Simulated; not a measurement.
# KCrO2: checking a spin model with pencil and paper

Task: from a short table of exchange couplings for KCrO2, derive the molecular field and what follows from it.

Method: LDA with U = 3.5 eV on Cr d; plane-wave spin-polarised DFT, collinear, default PAW files, exchange couplings from one run's states.

In doubt: couplings from runs with rigid moments are approximate, which bears on exchange couplings and what follows from them.

## 1. The starting structure

It takes space group R-3m (No. 166, trigonal). Conventional cell: a = 3.044 Å, b = 3.044 Å, c = 17.892 Å, α = 90.00°, β = 90.00°, γ = 120.00°. Nearest to K lie 6 O at 2.63 Å. Cr has 6 O at 2.04 Å nearest. O has 3 Cr at 2.04 Å and 3 K at 2.63 Å nearest. Farther neighbours and most contacts between anions are not listed.

As a file:

```cif
data_structure
_symmetry_space_group_name_H-M 'R-3m:H'
_symmetry_Int_Tables_number 166
_cell_length_a 3.0443
_cell_length_b 3.0443
_cell_length_c 17.8922
_cell_angle_alpha 90.000
_cell_angle_beta 90.000
_cell_angle_gamma 120.000
_cell_volume 143.60
loop_
_atom_site_label
_atom_site_type_symbol
_atom_site_symmetry_multiplicity
_atom_site_Wyckoff_symbol
_atom_site_fract_x
_atom_site_fract_y
_atom_site_fract_z
_atom_site_occupancy
K1 K 3 a 0.00000 0.00000 0.00000 1
Cr1 Cr 3 b 0.66667 0.33333 0.83333 1
O1 O 6 c 0.33333 0.66667 0.89077 1
```

## 2. Given

Contents of input.yaml:

```yaml
crystal:
  lattice:
    - [3.04425, 1.757598557, 11.9281333334]
    - [0.0, 1.757598557, 11.9281333334]
    - [1.522125, -0.8787992785, 11.9281333334]
  atoms:
    - { symbol: K, position: [0.0, 0.0, 0.0] }
    - { symbol: K, position: [0.5, 0.0, 0.0] }
    - { symbol: Cr, position: [0.75, 0.5, 0.5], spin: 2.5 }
    - { symbol: Cr, position: [0.25, 0.5, 0.5], spin: -2.5 }
    - { symbol: O, position: [0.88795, 0.2241, 0.2241] }
    - { symbol: O, position: [0.38795, 0.2241, 0.2241] }
    - { symbol: O, position: [0.61205, 0.7759, 0.7759] }
    - { symbol: O, position: [0.11205, 0.7759, 0.7759] }
magnetization:
  spin_polarized: true
kpoints:
  mp_grid: { grid: [5, 10, 10] }
  band_path:
    path:
      - [0.0, 0.0, 0.0]
      - [0.5, 0.5, 0.5]
      - [1.1594294237, 0.8297147119, 0.5]
      - [0.8405705762, 0.5, 0.1702852881]
      - [0.5, 0.5, 0.0]
      - [0.0, 0.0, 0.0]
      - [0.6702852881, 0.3351426441, 0.0]
    npoints: 11
hamiltonian:
  xc: lda
  hubbard:
    sites: [{ species: Cr, l: d, u_eff: 3.5, starting_ns: occupation_matrices }]
scf:
  occupations: { method: fermi_dirac, width: 0.1 }
  lower_state_search: "off"
output:
  write_bands: true
  eigenstates:
    nscf_kmesh: { grid: [6, 12, 12] }
    top_band: c70
    exchange_couplings: { magnetic: [{ species: Cr }] }
checkpoint:
  read: ground.run
```

Started as:

```
dft run input.yaml --threads 2 --pin off --max-ram 5120MiB --backend cpu --events-out ev --progress --plain --runs-dir out
```

Numbers of over 12 decimals in the logs are rounded to 6 here.

The log of the run:

```text
[...]
k-point 1 ↑: bands = [... 31 lower, 8.5020, 8.6763, 8.9181, 9.7562, 13.1171, 13.3673, 13.6227, 13.8195, ... 7 higher]
  k-point 2 ↑: bands = [... 31 lower, 8.4291, 8.7622, 9.1728, 9.7722, 12.6998, 13.3024, 13.4685, 14.1321, ... 7 higher]
  k-point 57 ↓: bands = [... 31 lower, 7.8218, 8.4954, 8.6448, 9.2189, 12.8670, 12.9206, 13.3460, 14.0853, ... 7 higher]
Occupation matrices written to <dir>
[key lines of the parts left out:]
SCF converged after 11 iterations
Magnetization: -0.0000 μB (35.0000 up, 35.0000 down)
Free energy (F): -11859.987521 eV
Fermi energy:    11.201302 eV
```

The job ended after 5.1 min (2 threads of Arm Neoverse V2, shared host; peak memory 2.3 GiB).

No rotation is typed; constrained moments failed or did not fit here, and the run fell back to rigid ones.

This run about the antiferromagnetic state, at rigid moments, gave the couplings below. The convention is E = −Σ J_ij e_i·e_j over ordered pairs of unit vectors, so every pair counts twice and J > 0 favours parallel moments. The Cr atoms that carry the moments see the same couplings, so one of them stands for all; s is +1 for neighbours whose moment is parallel in this state and −1 for opposed ones.

| distance (Å) | neighbours z | s | J (meV) |
| --- | --- | --- | --- |
| 3.04 | 6 | +1 | 1.7 |
| 5.27 | 6 | +1 | -0.00363 |
| 6.09 | 6 | +1 | -0.305 |

Shells beyond 6.09 Å are left out: from this cut on the running sum stays, over the next shells, within 2.5 % of the sum out to 11.0 Å, so closeness to the program's value is partly built in; the exercise shows the formula.

## 3. Mean-field temperature

In mean field each spin sees h = 2 J₀ m along its own direction, with J₀ = Σ z s J (the 2 comes from counting each pair twice). For classical unit spins m = coth x − 1/x with x = h/k_BT, which is x/3 for small x, so order sets in at k_BT = 2 J₀/3.

| distance (Å) | z × s × J | term (meV) | running J₀ (meV) | 2 J₀/3k_B (K) |
| --- | --- | --- | --- | --- |
| 3.04 | 6 × (+1) × (1.7) | 10.2 | 10.2 | 78.9 |
| 5.27 | 6 × (+1) × (-0.00363) | -0.0218 | 10.2 | 78.7 |
| 6.09 | 6 × (+1) × (-0.305) | -1.83 | 8.35 | 64.6 |

With k_B = 0.08617 meV/K: T = 2 × 8.348 / (3 × 0.08617) = 64.6 K. The program, summing all shells, gives 65.4 K.

## 4. Energies of other orders

The energy of a collinear order is −Σ z s J a spin, with the signs s of that order. Summed by program over every pair out to 11.0 Å, against the free energies of self-consistent runs at a smearing of 0.1 eV (meV a magnetic atom, above «antiferro q=(1/2,1/2,1/2) +−»; q in fractions of the reciprocal vectors of the smallest cell):

| typed order | from the couplings | self-consistent | largest moment (μB) |
| --- | --- | --- | --- |
| ferro + | 0.258 | 0.197 | 2.53 |
| antiferro q=(0,0,1/2) +− | 13.6 | 11.0 | 2.49 |
| antiferro q=(0,1/2,1/2) +− | 13.7 | 11.1 | 2.49 |

## 5. Summary of results

```json
{"J₀ from the table": "8.35 meV", "mean-field temperature by hand": "64.6 K", "mean-field temperature of the program": "65.4 K"}
```

In words: The table gives J₀ = 8.35 meV and a mean-field temperature of 64.6 K, 1.3 % from the program's value. Summed by distance, the neighbours at 3.04 Å support the order most, with 10.2 meV. The negative terms, 2 of 3, work against the order and lower J₀ by 1.85 meV together. The couplings miss the energies of the other orders by up to 31 %; leaving out the last 1 Å of pairs moves the sums by under 0.01 meV. Fluctuations lower the estimate: 20.2 K by Tyablikov, against 65.4 K in mean field.

**Limits.** In sibling runs with other settings (strain; 4 of 4 at rigid moments) the mean-field temperature, where this order stays the lowest by its couplings, runs from 98.0 to 119 K; it is not, or not firmly, in 2 (isotropic strain -2 % and isotropic strain -4 %). This exercise is set only for crystals whose listed pairs give the program's mean-field value within 4 %, so that agreement is no test of the method. Temperatures are for classical spins of fixed length. Couplings at rigid moments can miss size and sign. The cell is a database entry; whether it is the phase that this substance takes at low temperature was not checked, so the results belong to this structure alone. Left out of this account: 2 Monte Carlo runs that failed a check (kept pairs that miss the full mean field or do not join the spins in all directions, a cold end out of equilibrium, or a doubtful anisotropy). The program's own search for lower states was off in the run that this rests on.

[Logs and program files are shortened in this print: banners, set-up blocks, solver, clock and traceback lines can be left out without a mark of their own.]

[Logs are printed without paths, hosts, clocks, repeated set-up lines and the standing remarks that a program may print on its own settings, such as how far it seeks lower states.]

[Hosts, paths, dates, database ids (printed as entryN), source tags and the programs' standing remarks are cut or masked in the printed files.]

[Where a cell is said to come from a database of computed structures, the database is the Materials Project.]
